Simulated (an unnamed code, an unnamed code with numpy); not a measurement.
# Electron–phonon renormalisation of the gap of BaC2, part 4 of 4

Aim: by how much do lattice vibrations shift the gap of BaC2 at 0 K and on heating? The cell was relaxed beforehand at this level; its volume lies 7.0 % under that of the starting entry.

unnamed code; DFT PBEsol, scalar-relativistic, plane waves, PAW; PAW set soft_1.

So far, gap on the ground-state mesh (eV): step 2 (tighter thresholds) 1.22; step 3 (effective masses) 1.22; step 5 (phonons) 1.18; step 10 (another volume, V/V0 0.985) 1.14.

### Step 11. Band edges at this volume, V/V0 0.985

Contents of input.yaml:

```yaml
crystal:
  lattice:
    - [2.526793707, 1.4588450269, 2.4458763998]
    - [-2.526793707, 1.4588450269, 2.4458763998]
    - [0.0, -2.9176900538, 2.4458763998]
  atoms:
    - { symbol: Ba, position: [1.0, 0.0, 0.0] }
    - { symbol: C, position: [0.5861524961, 0.5861524961, 0.5861524961] }
    - { symbol: C, position: [0.4138475039, 0.4138475039, 0.4138475039] }
kpoints:
  mp_grid: { grid: [10, 10, 10] }
hamiltonian:
  xc: pbesol
  pseudopotentials: { kind: paw, paw: { folder: soft_1 }, xc_functional: pbe }
scf:
  occupations: { method: gaussian, width: 0.01 }
  n_extra_bands: 9
output:
  eigenvalues: true
  eigenstates: { kpoints: [[0.5, 0.5, 0.5], [0.0, 0.0, 0.0]] }
checkpoint:
  read: start.run
  write: ck
  compress: false
  write_wavefunctions: false
  write_every: 100000
```

Run with:

```
dft run input.yaml --threads 4 --pin off --max-ram 10240MiB --backend cpu --events-out ev --progress --plain --runs-dir out
```

Numbers of over 12 decimals in the logs are rounded to 6 here.

Output:

```text
[...]
Crystal: 3 atoms, lattice volume = 54.096 Å³
Basis set: ecut = 420 eV, 1071 PW (Γ)
Bands: 18, of which v1, the nominal top of the filled ones, is band 9 counted from 1 (8 counted from 0)
Symmetry: 12 space group operations
[...]
k-points: 116 of 1000
[...]
SCF iter   7: F=-6355.592066 eV  HF=-6355.592066 eV  |F-HF|=3.64e-12  |Δ(HF+E_count)|=  6.37e-12  Δρ=5.97e-8  dr2=2.17e-12  ethr=1.00e-12  ⟨swp⟩=1.0  Hψ=4667  notcnv=0
SCF 1 converged in 7 iterations: F = -6355.592066 eV  dr2 = 2.17e-12
[...]
SCF converged after 7 iterations
Free energy (F): -6355.592066 eV
[...]
Internal energy: -6355.592066 eV  (E = F + TS)
E sigma→0 (E₀):  -6355.592066 eV
Fermi energy:    8.371828 eV
[...]
--- Band table (eV; the first three rows and the last of 116) ---
  k-point 0: bands = [... 5 lower, 5.3013, 5.6161, 6.9478, 6.9478, 8.9429, 8.9429, 13.0644, 13.0644, ... 5 higher]
  k-point 1: bands = [... 5 lower, 4.9769, 5.7682, 6.8788, 6.9204, 9.0373, 9.3360, 12.9856, 13.1906, ... 5 higher]
  k-point 2: bands = [... 5 lower, 4.4374, 5.8758, 6.7030, 6.9302, 9.3114, 10.2972, 12.7605, 13.5040, ... 5 higher]
  k-point 115: bands = [... 5 lower, 2.6477, 4.4627, 4.4627, 7.8008, 14.4537, 14.4537, 15.4627, 15.4627, ... 5 higher]
```

Wall time 2.6 s (4 threads of Arm Neoverse V1, shared host); peak memory 0.38 GiB.

From the run's Fermi level; bands 1 to 9 are filled. Levels at the listed points:

```tsv
k1	k2	k3	band 7 (eV)	band 8 (eV)	band 9 (eV)	band 10 (eV)	band 11 (eV)	band 12 (eV)
0.5	0.5	0.5	-3.909	-3.909	-0.5711	6.082	6.082	7.091
0	0	0	-2.756	-1.424	-1.424	0.5711	0.5711	4.692
```

At this level the gap is 1.14 eV on the k-mesh of the self-consistent run, which can miss the band edges.

### Step 12. Phonons, V/V0 0.985

input.yaml, the sections that differ from step 11:

```yaml
scf:
  occupations: { method: fixed }
output:
  eigenvalues: true
phonons:
  method: dfpt
  qmesh: [2, 2, 2]
  temperatures: { t_max: 1000, t_step: 50 }
  qpath:
    path:
      - [[0.0, 0.0, 0.0], [0.5, 0.5, 0.5], [0.59616427, 0.40383573, 0.5]]
      - [[0.5, -0.40383573, 0.40383573], [0.5, 0.0, 0.0], [0.0, 0.0, 0.0], [0.45191787, -0.45191787, 0.0]]
      - [[0.54808213, 0.0, 0.45191787], [0.5, 0.0, 0.5], [0.0, 0.0, 0.0]]
    npoints: 10
# crystal, kpoints, hamiltonian: as in step 11
# checkpoint: removed
```

Output:

```text
[...]
Crystal: 3 atoms, lattice volume = 54.096 Å³
Basis set: ecut = 420 eV, 1071 PW (Γ), exchange–correlation on 54×54×54 points (8 copies of the dense FFT grid, shifted against one another)
Bands: 13, of which v1, the nominal top of the filled ones, is band 9 counted from 1 (8 counted from 0)
Symmetry: 12 space group operations
k-points: 116 of 1000
[...]
ω (cm⁻¹)  modes    IR ((D/Å)²/amu)
[...]
optical modes at Γ + LO–TO along q̂ = [0.0000, 0.0000, 1.0000]:
      ω (cm⁻¹)  modes    IR ((D/Å)²/amu)
        177.58      2            17.7326
        294.72      1             8.1165
        305.35      2             0.0000
       1825.20      1             0.0000
--- Phonons (arbitrary-q DFPT): 4 irreducible q on the 2×2×2 mesh ---
[...]
interpolated dispersion: 74 rows × 9 modes
[...]
[key lines of the parts left out:]
SCF converged after 9 iterations
Free energy (F): -6355.592059 eV
Fermi energy:    7.800772 eV
```

It took 2.1 min on 4 threads; peak memory 1.3 GiB; 8.1 min of CPU time.

### Step 13. Another volume, V/V0 1.015

A slightly different volume, for the modes' and the gap's change with it.

The cell differs from the one that the last finished run ended in (a 3.807 → 3.845 Å, b 3.807 → 3.845 Å, c 3.807 → 3.845 Å).

input.yaml, the sections that differ from step 12:

```yaml
crystal:
  lattice:
    - [2.5545415227, 1.4748652358, 2.4659141853]
    - [-2.5545415227, 1.4748652358, 2.4659141853]
    - [0.0, -2.9497304716, 2.4659141853]
  atoms:
    - { symbol: Ba, position: [1.0, 0.0, 0.0] }
    - { symbol: C, position: [0.5859178285, 0.5859178285, 0.5859178285] }
    - { symbol: C, position: [0.4140821715, 0.4140821715, 0.4140821715] }
output:
  forces: true
  stress: true
  eigenvalues: true
relax:
  adjacent_minimum: "off"
  f_tol: 0.001
  max_steps: 60
  cell: { stress_tol: 0.01, fix: [volume] }
# kpoints, hamiltonian, scf: as in step 12
# phonons: removed
```

Output:

```text
[...]
Crystal: 3 atoms, lattice volume = 55.744 Å³
Basis set: ecut = 420 eV, 1107 PW (Γ), exchange–correlation on 54×54×54 points (8 copies of the dense FFT grid, shifted against one another)
Bands: 13, of which v1, the nominal top of the filled ones, is band 9 counted from 1 (8 counted from 0)
Symmetry: 12 space group operations
[...]
k-points: 116 of 1000
[...]
--- Relaxed structure (4 steps of the walk, 4 accepted, 1 SCFs on fresh bases) ---
[...]
cell:  # Å, volume = 55.7435 Å³
    - [2.556883, 1.476217, 2.461400]
    - [-2.556883, 1.476217, 2.461400]
    - [-1.671419966346033e-19, -2.952434, 2.461400]
  atoms:
    - { symbol: Ba, position: [1.0, 1.1102230246251565e-16, 0.0] }
    - { symbol: C, position: [0.585688, 0.585688, 0.585688] }
    - { symbol: C, position: [0.414312, 0.414312, 0.414312] }
[key lines of the parts left out:]
SCF converged after 7 iterations
Free energy (F): -6355.592141 eV
Fermi energy:    7.455972 eV
P = ⅓ Tr σ = -0.7623 GPa (-7.623 kbar)
```

Run time: 8.5 s. Hardware: 4 threads; peak memory 0.41 GiB; 32 s of CPU time.

Step by step:

```tsv
step	energy less that of the first step (eV)	largest force component (eV/Å)	pressure (GPa)	volume (Å³)
1	0.0000	0.4049	-1.23	55.74
2	-0.0012	0.0782	-0.85	55.74
3	-0.0012	0.0028	-0.76	55.74
4	-0.0012	0.0007	-0.76	55.74
5*	-0.0012	0.0007	-0.76	55.74
```

Relaxation steps marked * repeat the geometry before them on a plane-wave basis chosen anew for their cell, so energy and pressure can jump there.

Forces are held to the 12 operations that the run works with; a distortion that breaks them can't arise in this run.

```tsv
conventional cell, symmetrised	before	after	change
a (Å)	5.109	5.114	+0.1 %
b (Å)	5.109	5.114	+0.1 %
c (Å)	7.398	7.384	-0.2 %
volume (Å³/atom)	18.58	18.58	+0.0 %
```

The relaxed structure:

```xyz
3
Lattice="2.5569 1.4762 2.4614 -2.5569 1.4762 2.4614 0.0000 -2.9524 2.4614" Properties=species:S:1:pos:R:3 pbc="T T T"
Ba    2.5569    1.4762    2.4614
C     0.0000    0.0000    4.3248
C     0.0000    0.0000    3.0594
```

This step gave:

| Item | Value |
| --- | --- |
| pressure | -0.7623 GPa |
| volume per atom | 18.58 Å³/atom |
| gap on the ground-state mesh | 1.223 eV |
| direct gap on the ground-state mesh | 2.081 eV |

The relaxation ends with a largest force component of 7.2e-4 eV/Å. For the gap on the ground-state mesh, step 10 gave 1.14 eV; this run, with V/V0 1.015, gives 1.22 eV.

### Step 14. Band edges at this volume, V/V0 1.015

Contents of input.yaml:

```yaml
crystal:
  lattice:
    - [2.5568830509, 1.4762171178, 2.4613998108]
    - [-2.5568830509, 1.4762171178, 2.4613998108]
    - [0.0, -2.9524342355, 2.4613998108]
  atoms:
    - { symbol: Ba, position: [1.0, 0.0, 0.0] }
    - { symbol: C, position: [0.5856881472, 0.5856881472, 0.5856881472] }
    - { symbol: C, position: [0.4143118528, 0.4143118528, 0.4143118528] }
kpoints:
  mp_grid: { grid: [10, 10, 10] }
hamiltonian:
  xc: pbesol
  pseudopotentials: { kind: paw, paw: { folder: soft_1 }, xc_functional: pbe }
scf:
  occupations: { method: gaussian, width: 0.01 }
  n_extra_bands: 9
output:
  eigenvalues: true
  eigenstates: { kpoints: [[0.5, 0.5, 0.5], [0.0, 0.0, 0.0]] }
checkpoint:
  read: start.run
  write: ck
  compress: false
  write_wavefunctions: false
  write_every: 100000
```

Output:

```text
[...]
Crystal: 3 atoms, lattice volume = 55.744 Å³
Basis set: ecut = 420 eV, 1113 PW (Γ)
Bands: 18, of which v1, the nominal top of the filled ones, is band 9 counted from 1 (8 counted from 0)
Symmetry: 12 space group operations
[...]
k-points: 116 of 1000
[...]
--- Band table (eV; the first three rows and the last of 116) ---
  k-point 0: bands = [... 5 lower, 4.9457, 5.3045, 6.5982, 6.5982, 8.6795, 8.6795, 12.7127, 12.7127, ... 5 higher]
  k-point 1: bands = [... 5 lower, 4.6472, 5.4437, 6.5368, 6.5725, 8.7704, 9.0539, 12.6327, 12.8324, ... 5 higher]
  k-point 2: bands = [... 5 lower, 4.1351, 5.5522, 6.3790, 6.5819, 9.0349, 9.9784, 12.4079, 13.1273, ... 5 higher]
  k-point 115: bands = [... 5 lower, 2.4333, 4.2459, 4.2459, 7.4560, 14.0060, 14.0060, 14.8880, 14.8880, ... 5 higher]
[key lines of the parts left out:]
SCF converged after 7 iterations
Free energy (F): -6355.592147 eV
Fermi energy:    8.067684 eV
```

Wall time 2.2 s (4 threads); peak memory 0.39 GiB; 7.8 s of CPU time.

From the run's Fermi level; bands 1 to 9 are filled. Levels at the listed points:

```tsv
k1	k2	k3	band 7 (eV)	band 8 (eV)	band 9 (eV)	band 10 (eV)	band 11 (eV)	band 12 (eV)
0.5	0.5	0.5	-3.822	-3.822	-0.6117	5.938	5.938	6.82
0	0	0	-2.763	-1.47	-1.47	0.6118	0.6118	4.645
```

### Step 15. Phonons, V/V0 1.015

input.yaml, the sections that differ from step 14:

```yaml
scf:
  occupations: { method: fixed }
output:
  eigenvalues: true
phonons:
  method: dfpt
  qmesh: [2, 2, 2]
  temperatures: { t_max: 1000, t_step: 50 }
  qpath:
    path:
      - [[0.0, 0.0, 0.0], [0.5, 0.5, 0.5], [0.5935357, 0.4064643, 0.5]]
      - [[0.5, -0.4064643, 0.4064643], [0.5, 0.0, 0.0], [0.0, 0.0, 0.0], [0.45323215, -0.45323215, 0.0]]
      - [[0.54676785, 0.0, 0.45323215], [0.5, 0.0, 0.5], [0.0, 0.0, 0.0]]
    npoints: 10
# crystal, kpoints, hamiltonian: as in step 14
# checkpoint: removed
```

Output:

```text
[...]
Crystal: 3 atoms, lattice volume = 55.744 Å³
Basis set: ecut = 420 eV, 1113 PW (Γ), exchange–correlation on 54×54×54 points (8 copies of the dense FFT grid, shifted against one another)
Bands: 13, of which v1, the nominal top of the filled ones, is band 9 counted from 1 (8 counted from 0)
Symmetry: 12 space group operations
k-points: 116 of 1000
[...]
ω (cm⁻¹)  modes    IR ((D/Å)²/amu)
[...]
optical modes at Γ + LO–TO along q̂ = [0.0000, 0.0000, 1.0000]:
      ω (cm⁻¹)  modes    IR ((D/Å)²/amu)
        160.17      2            17.5191
        287.40      1             8.0583
        294.53      2             0.0000
       1820.14      1             0.0000
--- Phonons (arbitrary-q DFPT): 4 irreducible q on the 2×2×2 mesh ---
[...]
interpolated dispersion: 74 rows × 9 modes
[...]
[key lines of the parts left out:]
SCF converged after 9 iterations
Free energy (F): -6355.592141 eV
Fermi energy:    7.455973 eV
```

The job ended after 1.9 min (4 threads; peak memory 1.3 GiB; 7.5 min of CPU time).

### Step 16. Thermal expansion and the gap

Mode Grüneisen parameters and the bulk modulus give the expansion, and the volume potential turns it into a shift of the gap.

This step: DFT PBEsol, scalar-relativistic, plane waves, PAW; PAW set soft_1 (unnamed code with numpy post-processing).

Numbers from this step:

| Quantity | Value |
| --- | --- |
| bulk modulus | 52.8 GPa |
| mean Grüneisen | 1.645 |
| volume deformation potential of the gap | 2.71 eV |

Modes matched by rank; isotropic. Lattice part, by row:

```tsv
T (K)	dV/V from the static cell (%)	volume expansion (1e-6/K)	gap shift (meV)
0	0.882	-	23.9
100	1.108	44.7	30
200	1.656	61.2	44.9
300	2.294	65.8	62.2
400	2.962	67.6	80.3
600	4.33	69	117.4
800	5.716	69.6	154.9
```

### Step 17. Outcome

```json
{"gap shift at 0 K, 2×2×2 cells (24 atoms)": "33 meV ± 2", "shift by zero-point expansion": "24 meV", "further shift by expansion from 0 to 300 K": "38 meV"}
```

Zero-point motion shifts the gap of BaC2 by about 33 meV in a supercell of 24 atoms. No trend with temperature is given: the rows above 0 K of cells under 30 atoms are left out as a rule. The crystal is polar: long-wave LO modes that the supercell lacks would add about -204 meV at 0 K by a Fröhlich model. The method is adiabatic and samples the harmonic distribution with a few configurations. The expansion comes from force constants on a 2×2×2 mesh, too coarse for the soft acoustic modes that set it at low temperature. Spin–orbit coupling is left out, which can shift and split bands of the heavier elements. The PAW files were made for PBE, whichever functional acts on the valence electrons.

[Launcher and loader lines and one remark on files are left out of these logs.]

[Logs are printed without paths, hosts, clocks, repeated set-up lines and the standing remarks that a program may print on its own settings, such as how far it seeks lower states.]

[Hosts, paths, dates, database ids (printed as entryN), source tags and the programs' standing remarks are cut or masked in the printed files.]
